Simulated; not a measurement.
Planning a run of the program on GaSe (P6_3/mmc). The input:

```yaml
crystal:
  lattice:
    - [3.742, 0.0, 0.0]
    - [-1.871, 3.240667061, 0.0]
    - [0.0, 0.0, 15.919]
  atoms:
    - { symbol: Ga, position: [0.3333333333, 0.6666666667, 0.1733489568] }
    - { symbol: Ga, position: [0.6666666667, 0.3333333333, 0.6733489568] }
    - { symbol: Ga, position: [0.3333333333, 0.6666666667, 0.3266510432] }
    - { symbol: Ga, position: [0.6666666667, 0.3333333333, 0.8266510432] }
    - { symbol: Se, position: [0.3333333333, 0.6666666667, 0.5987216087] }
    - { symbol: Se, position: [0.6666666667, 0.3333333333, 0.0987216087] }
    - { symbol: Se, position: [0.3333333333, 0.6666666667, 0.9012783913] }
    - { symbol: Se, position: [0.6666666667, 0.3333333333, 0.4012783913] }
kpoints:
  mp_grid: { grid: [6, 6, 2] }
hamiltonian:
  xc: { exchange: pbe, correlation: pbe, exx: { coeff: 0.75 } }
  pseudopotentials: { kind: paw, paw: { folder: soft_1 } }
scf:
  occupations: { method: fixed }
gw:
  n_empty_bands: 805
  ecut_chi: 150.0
  qp_bands: [v2, c2]
  qp_kpoints: band_edges
  screening: { model: contour_deformation }
```

The database entry behind the starting cell differs from later determinations by our own check (a about 0.4 % short), so it need not match the best structure at ambient conditions.

```sh
dft run input.yaml --threads 3 --pin off --max-ram 92160MiB --backend cuda --events-out ev --progress --plain --runs-dir out --devices 1 --max-vram 13GiB
```

**Question.** How long will it take on 1 × NVIDIA H100 80GB HBM3 (shared by 6 runs) with 3 threads of AMD EPYC 7R13 (Zen 3), shared host, and how much memory?

It took 5.1 min; on shared hardware allow 2.5 min to 10 min. Peak host memory was 4.1 GiB. The sizes that set the cost: 3797 plane waves a state, 14 irreducible k points, 863 bands summed, 823 plane waves in the screening and 30 SCF cycles.

The screening grows as filled bands × empty bands × pairs of k points, times the square of the screening basis for the matrix.

[Paths, hosts, dates, memory and timing lines, banners, echoed tables and standing remarks are left out of the program output.]

[Logs are printed without paths, hosts, clocks, repeated set-up lines and the standing remarks that a program may print on its own settings, such as how far it seeks lower states.]

[Runs of the session that timed out or met a known fault of the program may be left out.]

[Cells called generated may have been cut or substituted from an entry of the Crystallography Open Database or the Materials Project.]

[Hosts, paths, dates, database ids (printed as entryN), source tags and the programs' standing remarks are cut or masked in the printed files.]
